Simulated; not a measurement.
# BaFeO3: which magnetic order is lowest

Does BaFeO3 prefer parallel or opposed moments?

Method: PBE with U = 4.5 eV on Fe d; plane-wave spin-polarised DFT, collinear, PAW, self-consistent single point; PAW set soft_1.

**1. Set-up**

The structure is cubic, space group Pm-3m (No. 221). The conventional cell has a = 3.952 Å, b = 3.952 Å, c = 3.952 Å, α = 90.00°, β = 90.00°, γ = 90.00°. Nearest to Ba lie 12 O at 2.79 Å. Fe has 6 O at 1.98 Å nearest. O has 2 Fe at 1.98 Å and 4 Ba at 2.79 Å nearest. Farther neighbours and most contacts between anions are not listed.

**2. Order 1, typed as ferro +**

A self-consistent run from these starting moments shows which magnetic state they lead to.

All moments start parallel, the simplest order.

input.yaml reads:

```yaml
crystal:
  lattice:
    - [3.9515666733, 0.0, 0.0]
    - [0.0, 3.9515666733, 0.0]
    - [0.0, 0.0, 3.9515666733]
  atoms:
    - { symbol: Ba, position: [0.0, 0.0, 0.0] }
    - { symbol: Fe, position: [0.5, 0.5, 0.5], spin: 4.0 }
    - { symbol: O, position: [0.0, 0.5, 0.5] }
    - { symbol: O, position: [0.5, 0.0, 0.5] }
    - { symbol: O, position: [0.5, 0.5, 0.0] }
magnetization:
  spin_polarized: true
kpoints:
  mp_grid: { grid: [6, 6, 6] }
hamiltonian:
  xc: pbe
  hubbard:
    sites: [{ species: Fe, l: d, u_eff: 4.5 }]
    projectors: ortho-atomic
  pseudopotentials: { kind: paw, paw: { folder: soft_1 } }
scf:
  occupations: { method: fermi_dirac, width: 0.05 }
checkpoint:
  write: ground.run
  compress: false
  write_wavefunctions: false
  write_every: 100000
```

Command:

```console
$ dft run input.yaml --threads 4 --pin off --max-ram 8192MiB --backend cpu --events-out ev --progress --plain --runs-dir out
```

Numbers of over 12 decimals in the logs are rounded to 6 here.

The log of the run:

```text
Engine: dft, aarch64-unknown-linux-gnu
Pseudopotentials: kind: paw
Pseudopotential: Ba, paw, valence charge 10, recommended cutoff 420 eV (normal), soft_1/Ba.paw
Pseudopotential: Fe, paw, valence charge 16, recommended cutoff 420 eV (normal), soft_1/Fe.paw
Pseudopotential: O, paw, valence charge 6, recommended cutoff 420 eV (normal), soft_1/O.paw
Functional definition: PBE
  parameter kappa = 0.804
  parameter beta = 0.066725
  exchange = pbe_x(kappa = kappa, mu = beta*pi^2/3)
  correlation = pbe_c(beta = beta)
Crystal: 5 atoms, lattice volume = 61.703 Å³
Basis set: ecut = 420 eV, 1213 PW (Γ)
Bands: 29, of which v1, the nominal top of the filled ones, is band 22 counted from 1 (21 counted from 0)
Symmetry: 48 space group operations
Space group: Pm-3m (ITA 221), of the structure as read, at distance tolerance 4.0e-5 Å
Magnetic group: BNS 221.92 (UNI 1594), of the structure as read, at distance tolerance 4.0e-5 Å
k-points: 20 of 216
Non-local potential: Ba, projectors of the file, l = 0: 3, l = 1: 2, l = 2: 2, l = 3: 2
Non-local potential: Fe, projectors of the file, l = 0: 3, l = 1: 2, l = 2: 3, l = 3: 1
Non-local potential: O, projectors of the file, l = 0: 2, l = 1: 2, l = 2: 1
PAW form: soft (Blöchl's): semilocal exchange-correlation on the pseudo side does not see the compensation charge
PAW one-centre angular grid: Ba, 194 points (default); XC on 64 Gauss nodes
PAW one-centre angular grid: Fe, 590 points (default); XC on 64 Gauss nodes
PAW one-centre angular grid: O, 110 points (default); XC on 64 Gauss nodes
Initial density: superposition of atomic densities (chi_scale 0.1, normalization cell, long waves kept (reshape's long-wave potential 0.00 eV rms))
Starting moments: Σ|m| = 4 μB on 1 of 5 sites
Initial wavefunctions: pseudopotential atomic-orbital guess
Functional: x = pbe(κ = 0.804, μ = 0.219515), c = pbe(β = 0.066725)
SCF iter   1: F=—  HF=-12132.257908 eV  |F-HF|=—  |Δ(HF+E_count)|=         —  Δρ=3.62e-2 (↑3.62e-2 ↓3.60e-2)  dr2=3.07e0  dr2_m=1.82e-1  M=4.001 μB ∫|m|=4.310 μB  β_m=1.00  ethr=3.10e-3  ⟨swp⟩=9.9  Hψ=6197  notcnv=0
preconditioner: auto → Resta (q_TF=auto, 2.579 Å⁻¹)  ε∞=5.7  [insulator: Δε(μ)=0.258 eV  Ē_g=13.070 eV  σ=0.050 eV  W_gap=0.51  n_scr=18 (ndim 8)  ℏωp=28.4 eV  f_vac=0.000  D(μ)=0.56/eV (n_scr^D=0)  ε∞_Penn≈5.7]
spin=Collinear: Resta preconditioning applied to the charge; magnetization (m = ρ↑ − ρ↓) channel mixes plain (no charge-response kernel on spin).
SCF iter   2: F=—  HF=-12132.060324 eV  |F-HF|=—  |Δ(HF+E_count)|=   1.98e-1  Δρ=2.07e-2 (↑2.01e-2 ↓2.07e-2)  dr2=1.60e0  dr2_m=4.02e-3  M=4.001 μB ∫|m|=4.377 μB  β_m=1.00  ethr=3.10e-3  ⟨swp⟩=2.9  Hψ=2090  notcnv=0  defer=77
SCF iter   3: F=—  HF=-12131.842709 eV  |F-HF|=—  |Δ(HF+E_count)|=   2.18e-1  Δρ=1.07e-2 (↑9.71e-3 ↓1.07e-2)  dr2=2.00e-1  dr2_m=8.12e-3  M=4.018 μB ∫|m|=4.324 μB  β_m=0.30  ethr=3.10e-3  ⟨swp⟩=3.5  Hψ=2004  notcnv=0  defer=77
SCF iter   4: F=—  HF=-12131.858266 eV  |F-HF|=—  |Δ(HF+E_count)|=   1.56e-2  Δρ=6.78e-3 (↑6.78e-3 ↓5.02e-3)  dr2=8.18e-2  dr2_m=3.58e-3  M=4.021 μB ∫|m|=4.329 μB  β_m=1.00  ethr=4.55e-4  ⟨swp⟩=3.2  Hψ=2299  notcnv=0  defer=75
SCF iter   5: F=—  HF=-12131.878914 eV  |F-HF|=—  |Δ(HF+E_count)|=   2.06e-2  Δρ=3.53e-3 (↑2.62e-3 ↓3.53e-3)  dr2=6.05e-3  dr2_m=3.05e-3  M=4.040 μB ∫|m|=4.310 μB  β_m=0.30  ethr=1.86e-4  ⟨swp⟩=2.7  Hψ=2143  notcnv=0  defer=75
SCF iter   6: F=—  HF=-12131.897660 eV  |F-HF|=—  |Δ(HF+E_count)|=   1.87e-2  Δρ=3.86e-3 (↑1.61e-3 ↓3.86e-3)  dr2=7.64e-3  dr2_m=3.00e-3  M=4.045 μB ∫|m|=4.303 μB  β_m=0.30  ethr=1.38e-5  ⟨swp⟩=1.0  Hψ=1094  notcnv=0  defer=75
SCF iter   7: F=—  HF=-12131.906201 eV  |F-HF|=—  |Δ(HF+E_count)|=   8.54e-3  Δρ=1.94e-3 (↑1.94e-3 ↓1.11e-3)  dr2=4.20e-4  dr2_m=1.22e-3  M=4.042 μB ∫|m|=4.302 μB  β_m=0.30  ethr=1.38e-5  ⟨swp⟩=2.9  Hψ=2050  notcnv=0  defer=75
SCF iter   8: F=—  HF=-12131.910458 eV  |F-HF|=—  |Δ(HF+E_count)|=   4.26e-3  Δρ=1.41e-3 (↑1.40e-3 ↓1.41e-3)  dr2=4.83e-5  dr2_m=1.09e-3  M=4.045 μB ∫|m|=4.298 μB  β_m=0.30  ethr=9.55e-7  ⟨swp⟩=2.2  Hψ=1715  notcnv=0  defer=75
Mixer restart at iter 8: flushing history
spin-set hold released at iteration 8 (site moments contracting): the magnetisation degrees of freedom join the quasi-Newton model from the next iteration; the mixer history was flushed
SCF iter   9: F=—  HF=-12131.912739 eV  |F-HF|=—  |Δ(HF+E_count)|=   2.28e-3  Δρ=1.20e-3 (↑1.20e-3 ↓1.18e-3)  dr2=2.93e-5  dr2_m=7.84e-4  M=4.047 μB ∫|m|=4.296 μB  β_m=0.65  ethr=1.10e-7  ⟨swp⟩=2.0  Hψ=1972  notcnv=0  defer=75
SCF iter  10: F=—  HF=-12131.915486 eV  |F-HF|=—  |Δ(HF+E_count)|=   2.75e-3  Δρ=5.26e-4 (↑3.07e-4 ↓5.26e-4)  dr2=3.56e-5  dr2_m=9.68e-5  M=4.054 μB ∫|m|=4.289 μB  β_m=0.82  ethr=6.66e-8  ⟨swp⟩=2.9  Hψ=2203  notcnv=0  defer=75
SCF iter  11: F=—  HF=-12131.915604 eV  |F-HF|=—  |Δ(HF+E_count)|=   1.18e-4  Δρ=4.19e-4 (↑4.01e-4 ↓4.19e-4)  dr2=3.44e-4  dr2_m=2.07e-6  M=4.055 μB ∫|m|=4.288 μB  β_m=0.64  ethr=6.66e-8  ⟨swp⟩=2.2  Hψ=2118  notcnv=0  defer=75
SCF iter  12: F=—  HF=-12131.915555 eV  |F-HF|=—  |Δ(HF+E_count)|=   4.88e-5  Δρ=1.22e-4 (↑5.71e-5 ↓1.22e-4)  dr2=1.48e-5  dr2_m=1.77e-6  M=4.057 μB ∫|m|=4.287 μB  β_m=0.67  ethr=6.66e-8  ⟨swp⟩=2.0  Hψ=1969  notcnv=0  defer=75
SCF iter  13: F=—  HF=-12131.915554 eV  |F-HF|=—  |Δ(HF+E_count)|=   1.37e-6  Δρ=3.21e-5 (↑2.03e-5 ↓3.21e-5)  dr2=1.38e-6  dr2_m=1.12e-7  M=4.057 μB ∫|m|=4.287 μB  β_m=0.79  ethr=3.36e-8  ⟨swp⟩=1.5  Hψ=1256  notcnv=0  defer=75
SCF iter  14: F=-12131.915553 eV  HF=-12131.915553 eV  |F-HF|=1.71e-8  |Δ(HF+E_count)|=   1.62e-7  Δρ=5.91e-6 (↑4.19e-6 ↓5.91e-6)  dr2=3.22e-8  dr2_m=6.50e-9  M=4.057 μB ∫|m|=4.287 μB  ethr=2.27e-10  ⟨swp⟩=1.9  Hψ=3027  notcnv=0
SCF 1 converged in 14 iterations: F = -12131.915553 eV  dr2 = 3.22e-8
  greatest PAW one-centre occupation: 1.001 electrons in one spin orbital (limit 2), on the Fe atom at site 1 (counted from 0), in its partial waves of l = 0
SCF converged after 14 iterations
Magnetization: 4.0566 μB (24.0283 up, 19.9717 down)
Absolute magnetization: 4.3051 μB (∫|ρ↑−ρ↓|, with the PAW one-centre terms)
Spin contamination: 0.2379 ħ² per cell (⟨S²⟩ above its minimum at these occupations)
Per-site moments (μB) at R_I (Å): [(0.00868687, 1.152599), (3.542622, 0.815011), (0.047495, 0.815011), (0.047495, 0.815011), (0.047495, 0.815011)]
Free energy (F): -12131.915553 eV
Harris-Foulkes:  -12131.915553 eV  (|F-HF|=1.71e-8)
Internal energy: -12131.906812 eV  (E = F + TS)
E sigma→0 (E₀):  -12131.911183 eV
Entropy (-TS):   -0.008741 eV (-1.748 meV/atom)
Fermi energy:    10.671846 eV
--- Per-component energies (eV) ---
  E_band       = -315.206590
  E_kinetic    = 986.664628
  E_local      = -4191.116967  (includes V_loc(G=0)·N_el)
  E_nonlocal   = 535.655295
  E_hartree    = 1695.242529
  E_xc         = -524.097428
  E_vxc        = -544.950895  (∫ρ·V_xc dr)
  E_hubbard    = 2.290862  (on-site DFT+U / exact-exchange correction)
  E_vhub       = -8.747346  (the Hubbard potential's part of the band-sum identity)
  E_paw        = -7058.259763  (= ΣΔE_a)
  E_vpaw       = -483.199207  (= ΣTr[D̂ρ^β])
  E_aug_tail   = 0.000997  (compensation charges beyond the density's cutoff)
  E_ewald      = -3578.286965
  E_smearing   = -0.008741  (= −TS)
  E_closure    = -0.000000  (closes the sum)
  Σ components = -12131.915553   (vs F -12131.915553, Δ=0.00e0)
Occupation matrices written to <dir>
```

Elapsed: 2.8 s, on 4 threads of Arm Neoverse V2, shared host; peak memory 0.38 GiB; 7.3 s of CPU time.

Site moment by atom:

| atom | site moment (μB) |
| --- | --- |
| Ba1 | 0.01 |
| Fe2 | 3.54 |
| O3 | 0.05 |
| O4 | 0.05 |
| O5 | 0.05 |

The run ends ferromagnetic, with moments up to 3.54 μB.

**3. Order 2, typed as antiferro q=(1/2,1/2,1/2) +−**

Wavevectors q are in fractions of the reciprocal vectors of the first cell as typed.

Opposed moments come next; the k mesh has the same density, so that energies compare.

To compare like with like, the orbital state of the lowest run so far is carried over.

This order needs a doubled cell of 10 atoms.

input.yaml reads:

```yaml
crystal:
  lattice:
    - [7.9031333466, 0.0, 0.0]
    - [3.9515666733, 3.9515666733, 0.0]
    - [3.9515666733, 0.0, 3.9515666733]
  atoms:
    - { symbol: Ba, position: [0.0, 0.0, 0.0] }
    - { symbol: Ba, position: [0.5, 0.0, 0.0] }
    - { symbol: Fe, position: [0.75, 0.5, 0.5], spin: 4.0 }
    - { symbol: Fe, position: [0.25, 0.5, 0.5], spin: -4.0 }
    - { symbol: O, position: [0.5, 0.5, 0.5] }
    - { symbol: O, position: [0.0, 0.5, 0.5] }
    - { symbol: O, position: [0.0, 0.0, 0.5] }
    - { symbol: O, position: [0.5, 0.0, 0.5] }
    - { symbol: O, position: [0.0, 0.5, 0.0] }
    - { symbol: O, position: [0.5, 0.5, 0.0] }
magnetization:
  spin_polarized: true
kpoints:
  mp_grid: { grid: [3, 6, 6] }
hamiltonian:
  xc: pbe
  hubbard:
    occupation_matrices:
      a1_more:
        matrix:
          - [0.9095, 0.0, 0.0, 0.0, 0.0]
          - [0.0, 0.9976, 0.0, 0.0, 0.0]
          - [0.0, 0.0, 0.9976, 0.0, 0.0]
          - [0.0, 0.0, 0.0, 0.9095, 0.0]
          - [0.0, 0.0, 0.0, 0.0, 0.9976]
      a1_less:
        matrix:
          - [0.2967, 0.0, 0.0, 0.0, 0.0]
          - [0.0, 0.1729, 0.0, 0.0, 0.0]
          - [0.0, 0.0, 0.1729, 0.0, 0.0]
          - [0.0, 0.0, 0.0, 0.2967, 0.0]
          - [0.0, 0.0, 0.0, 0.0, 0.1729]
    sites:
      - { site: 2, l: d, u_eff: 4.5, starting_ns: [{ spin: up, occupation_matrix: a1_more }, { spin: down, occupation_matrix: a1_less }] }
      - { site: 3, l: d, u_eff: 4.5, starting_ns: [{ spin: up, occupation_matrix: a1_less }, { spin: down, occupation_matrix: a1_more }] }
    projectors: ortho-atomic
  pseudopotentials: { kind: paw, paw: { folder: soft_1 } }
scf:
  occupations: { method: fermi_dirac, width: 0.05 }
  lower_state_search: "off"
checkpoint:
  write: ground.run
  compress: false
  write_wavefunctions: false
  write_every: 100000
```

The log of the run:

```text
[...]
Crystal: 10 atoms, lattice volume = 123.406 Å³
Basis set: ecut = 420 eV, 2421 PW (Γ)
Bands: 58, of which v1, the nominal top of the filled ones, is band 44 counted from 1 (43 counted from 0)
[... 1 set-up line as in the run before ...]
[...]
k-points: 10 of 108
[...]
Starting moments: Σ|m| = 8 μB on 2 of 10 sites
Starting magnetic order: antiferromagnet; a translation exchanges its spin sublattices: spin-degenerate at every k-point
[...]
SCF iter   1: F=—  HF=-24264.123342 eV  |F-HF|=—  |Δ(HF+E_count)|=         —  Δρ=3.45e-2 (↑3.45e-2 ↓3.45e-2)  dr2=5.77e0  dr2_m=1.60e-1  M=0.000 μB ∫|m|=7.674 μB  β_m=1.00  ethr=3.10e-3  ⟨swp⟩=6.5  Hψ=2295  notcnv=0  defer=33
[...]
SCF iter  16: F=-24263.404983 eV  HF=-24263.404983 eV  |F-HF|=9.21e-8  |Δ(HF+E_count)|=   2.48e-7  Δρ=6.94e-6 (↑6.94e-6 ↓6.94e-6)  dr2=9.40e-8  dr2_m=1.57e-8  M=0.000 μB ∫|m|=7.771 μB  ethr=1.14e-10  ⟨swp⟩=1.0  Hψ=1465  notcnv=0
SCF 1 converged in 16 iterations: F = -24263.404983 eV  dr2 = 9.40e-8
[...]
SCF converged after 16 iterations
Magnetization: 0.0000 μB (44.0000 up, 44.0000 down)
Absolute magnetization: 7.7780 μB (∫|ρ↑−ρ↓|, with the PAW one-centre terms)
[...]
Per-site moments (μB) at R_I (Å): [(-4.006214560755927e-16, 1.152599), (3.6910736703865736e-16, 1.152599), (3.472605, 0.815011), (-3.472605, 0.815011), (-1.365000752457317e-16, 0.815011), (1.5260317240776702e-16, 0.815011), (1.6756831303158222e-17, 0.815011), (-1.76418166209088e-17, 0.815011), (-3.607450557224464e-17, 0.815011), (2.813341553403449e-17, 0.815011)]
Free energy (F): -24263.404983 eV
[...]
Internal energy: -24263.374860 eV  (E = F + TS)
E sigma→0 (E₀):  -24263.389922 eV
Entropy (-TS):   -0.030123 eV (-3.012 meV/atom)
Fermi energy:    10.569239 eV
[...]
--- Specified on-site occupations, and those of the state reported ---
  electrons in the specified blocks: 11.8478 specified, 11.9410 found
  site 2 (l=d) ↓: largest change of an orbital's occupation 0.0716; electrons 1.1121 specified, 1.1594 found; spectral distance 0.1153
  site 3 (l=d) ↑: largest change of an orbital's occupation 0.0716; electrons 1.1121 specified, 1.1594 found; spectral distance 0.1153
[...]
Occupation matrices written to <dir>
```

Wall time 2.2 s (4 threads); peak memory 0.58 GiB.

Site moment by atom:

| atom | site moment (μB) |
| --- | --- |
| Ba1 | 0.00 |
| Ba2 | 0.00 |
| Fe3 | 3.47 |
| Fe4 | -3.47 |
| O5 | 0.00 |
| O6 | 0.00 |
| O7 | 0.00 |
| O8 | 0.00 |
| O9 | 0.00 |
| O10 | 0.00 |

The run ends antiferromagnetic, with moments up to 3.47 μB, 42.6 meV an atom above the first run in free energy.

**4. Start 3: antiferro q=(0,1/2,1/2) +−**

A self-consistent run from these starting moments shows which magnetic state they lead to.

To compare like with like, the orbital state of the lowest run so far is carried over.

This order needs a doubled cell of 10 atoms.

This run holds the same structure in another cell (a 7.903 → 3.952 Å, b 5.588 → 7.903 Å, α 60.0 → 45.0°, β 45.0 → 90.0°, γ 45.0 → 90.0°).

input.yaml, the sections that differ from step 3:

```yaml
crystal:
  lattice:
    - [3.9515666733, 0.0, 0.0]
    - [0.0, 7.9031333466, 0.0]
    - [0.0, 3.9515666733, 3.9515666733]
  atoms:
    - { symbol: Ba, position: [0.0, 0.0, 0.0] }
    - { symbol: Ba, position: [0.0, 0.5, 0.0] }
    - { symbol: Fe, position: [0.5, 0.0, 0.5], spin: 4.0 }
    - { symbol: Fe, position: [0.5, 0.5, 0.5], spin: -4.0 }
    - { symbol: O, position: [0.0, 0.0, 0.5] }
    - { symbol: O, position: [0.0, 0.5, 0.5] }
    - { symbol: O, position: [0.5, 0.75, 0.5] }
    - { symbol: O, position: [0.5, 0.25, 0.5] }
    - { symbol: O, position: [0.5, 0.25, 0.0] }
    - { symbol: O, position: [0.5, 0.75, 0.0] }
kpoints:
  mp_grid: { grid: [6, 3, 6] }
# magnetization, hamiltonian, scf, checkpoint: as in step 3
```

The log of the run:

```text
[...]
Crystal: 10 atoms, lattice volume = 123.406 Å³
Basis set: ecut = 420 eV, 2441 PW (Γ)
Bands: 58, of which v1, the nominal top of the filled ones, is band 44 counted from 1 (43 counted from 0)
Symmetry: 16 space group operations
[...]
k-points: 24 of 108
[...]
Starting moments: Σ|m| = 8 μB on 2 of 10 sites
[...]
Free energy (F): -24263.571136 eV
[...]
Internal energy: -24263.532684 eV  (E = F + TS)
E sigma→0 (E₀):  -24263.551910 eV
Entropy (-TS):   -0.038452 eV (-3.845 meV/atom)
Fermi energy:    10.570043 eV
[...]
--- Specified on-site occupations, and those of the state reported ---
  electrons in the specified blocks: 11.8478 specified, 11.9127 found
[...]
Occupation matrices written to <dir>
[key lines of the parts left out:]
SCF converged after 17 iterations
Magnetization: 0.0000 μB (44.0000 up, 44.0000 down)
```

It took 5.3 s on 4 threads; peak memory 0.71 GiB.

Site moment by atom:

| atom | site moment (μB) |
| --- | --- |
| Ba1 | 0.00 |
| Ba2 | 0.00 |
| Fe3 | 3.49 |
| Fe4 | -3.49 |
| O5 | 0.08 |
| O6 | -0.08 |
| O7 | 0.00 |
| O8 | 0.00 |
| O9 | 0.00 |
| O10 | 0.00 |

The run ends antiferromagnetic, with moments up to 3.49 μB, 26.0 meV an atom above the first run in free energy.

**5. Order 4, typed as antiferro q=(0,0,1/2) +−**

The shells start from the occupation matrices of the lowest run so far, in the hope that the orders share one orbital state.

This order needs a doubled cell of 10 atoms.

This run holds the same structure in another cell (b 7.903 → 3.952 Å, c 5.588 → 7.903 Å, α 45.0 → 90.0°).

input.yaml, the sections that differ from step 4:

```yaml
crystal:
  lattice:
    - [3.9515666733, 0.0, 0.0]
    - [0.0, 3.9515666733, 0.0]
    - [0.0, 0.0, 7.9031333466]
  atoms:
    - { symbol: Ba, position: [0.0, 0.0, 0.0] }
    - { symbol: Ba, position: [0.0, 0.0, 0.5] }
    - { symbol: Fe, position: [0.5, 0.5, 0.25], spin: 4.0 }
    - { symbol: Fe, position: [0.5, 0.5, 0.75], spin: -4.0 }
    - { symbol: O, position: [0.0, 0.5, 0.25] }
    - { symbol: O, position: [0.0, 0.5, 0.75] }
    - { symbol: O, position: [0.5, 0.0, 0.25] }
    - { symbol: O, position: [0.5, 0.0, 0.75] }
    - { symbol: O, position: [0.5, 0.5, 0.0] }
    - { symbol: O, position: [0.5, 0.5, 0.5] }
kpoints:
  mp_grid: { grid: [6, 6, 3] }
# magnetization, hamiltonian, scf, checkpoint: as in step 4
```

The log of the run:

```text
[...]
Crystal: 10 atoms, lattice volume = 123.406 Å³
Basis set: ecut = 420 eV, 2435 PW (Γ)
Bands: 58, of which v1, the nominal top of the filled ones, is band 44 counted from 1 (43 counted from 0)
[... 1 set-up line as in the run before ...]
[...]
k-points: 20 of 108
[...]
Starting moments: Σ|m| = 8 μB on 2 of 10 sites
[...]
Free energy (F): -24263.695616 eV
[...]
Internal energy: -24263.674175 eV  (E = F + TS)
E sigma→0 (E₀):  -24263.684895 eV
Entropy (-TS):   -0.021441 eV (-2.144 meV/atom)
Fermi energy:    10.644016 eV
[...]
--- Specified on-site occupations, and those of the state reported ---
  electrons in the specified blocks: 11.8478 specified, 11.8895 found
[...]
Occupation matrices written to <dir>
[key lines of the parts left out:]
SCF converged after 15 iterations
Magnetization: 0.0000 μB (44.0000 up, 44.0000 down)
```

Run time: 3.7 s. Hardware: 4 threads; peak memory 0.62 GiB; 14 s of CPU time.

The run ends antiferromagnetic, with moments up to 3.50 μB, 13.5 meV an atom above the first run in free energy.

**6. The states side by side**

Lowest of the starts tried; no proof of the ground state. Ranking, by row:

| typed order | final state | order kept | energy over the lowest (meV an atom) | energy (meV a magnetic atom) | largest moment (μB) | net moment (μB a cell) | atoms |
| --- | --- | --- | --- | --- | --- | --- | --- |
| ferro + | ferromagnetic | yes | 0 | 0 | 3.543 | 4.057 | 5 |
| antiferro q=(0,0,1/2) +- | antiferromagnetic | yes | 13.55 | 67.75 | 3.501 | 0 | 10 |
| antiferro q=(0,1/2,1/2) +- | antiferromagnetic | yes | 26 | 130 | 3.491 | 0 | 10 |
| antiferro q=(1/2,1/2,1/2) +- | antiferromagnetic | yes | 42.61 | 213.1 | 3.473 | 0 | 10 |

**7. Check by the couplings**

Couplings from a run on the lowest state (constrained moments), the nearest shells, then any above a tenth of the largest J:

| pair | distance (Å) | mean J (meV) | range within the shell (meV) |
| --- | --- | --- | --- |
| Fe–Fe | 3.95 | 17.4 | 0 |
| Fe–Fe | 5.59 | -1.07 | 0 |
| Fe–Fe | 6.84 | 0.0245 | 0 |
| Fe–Fe | 7.90 | 2.19 | 0 |
| Fe–Fe | 8.84 | -0.132 | 0 |
| Fe–Fe | 9.68 | 0.0224 | 0 |

With E = −Σ J e·e over ordered pairs, summed pair by pair out to 11.18 Å, the orders cost (meV a magnetic atom):

| typed order | self-consistent | from the couplings |
| --- | --- | --- |
| ferro + | 0.0 | 0.0 |
| antiferro q=(0,0,1/2) +- | 67.7 | 51.6 |
| antiferro q=(0,1/2,1/2) +- | 130.0 | 118.8 |
| antiferro q=(1/2,1/2,1/2) +- | 213.1 | 203.2 |

**8. What came out**

```yaml
lowest_state_found: ferromagnetic (typed ferro +)
largest_site_moment_in_that_state: 3.54 μB
net_moment_a_cell_in_that_state: 4.06 μB
next_state: antiferromagnetic, 67.7 meV a magnetic atom higher
```

Of the runs that finished, the ferromagnetic state from the start «ferro +» lies lowest, with moments up to 3.54 μB, 68 meV a magnetic atom below the next, an antiferromagnetic state. The moments on Fe change by no more than 2 % between the orders, so they keep their size. The couplings rank the orders as the self-consistent runs do; the largest miss is 16.2 meV, on an order at 67.7 meV.

To bear in mind: Only free energies at a smearing of 0.05 eV are compared; with states at the Fermi level the differences shift at zero width. Only 4 distinct collinear end states were compared; further patterns, canted and longer-period orders are not in the ranking. The cell is a computed entry of a database, at its computed volume; whether it is the phase that this substance takes at low temperature was not checked, so the results belong to this structure alone. This state has no gap, for one spin at least. Whether the real crystal is a metal was not checked: correlation or a distortion that this level or cell lacks can open a gap in such compounds, and a U can create order in a metal.

[Logs and program files are shortened in this print: banners, set-up blocks, solver, clock and traceback lines can be left out without a mark of their own.]

[Logs are printed without paths, hosts, clocks, repeated set-up lines and the standing remarks that a program may print on its own settings, such as how far it seeks lower states.]

[Hosts, paths, dates, database ids (printed as entryN), source tags and the programs' standing remarks are cut or masked in the printed files.]

[Where a cell is said to come from a database of computed structures, the database is the Materials Project.]
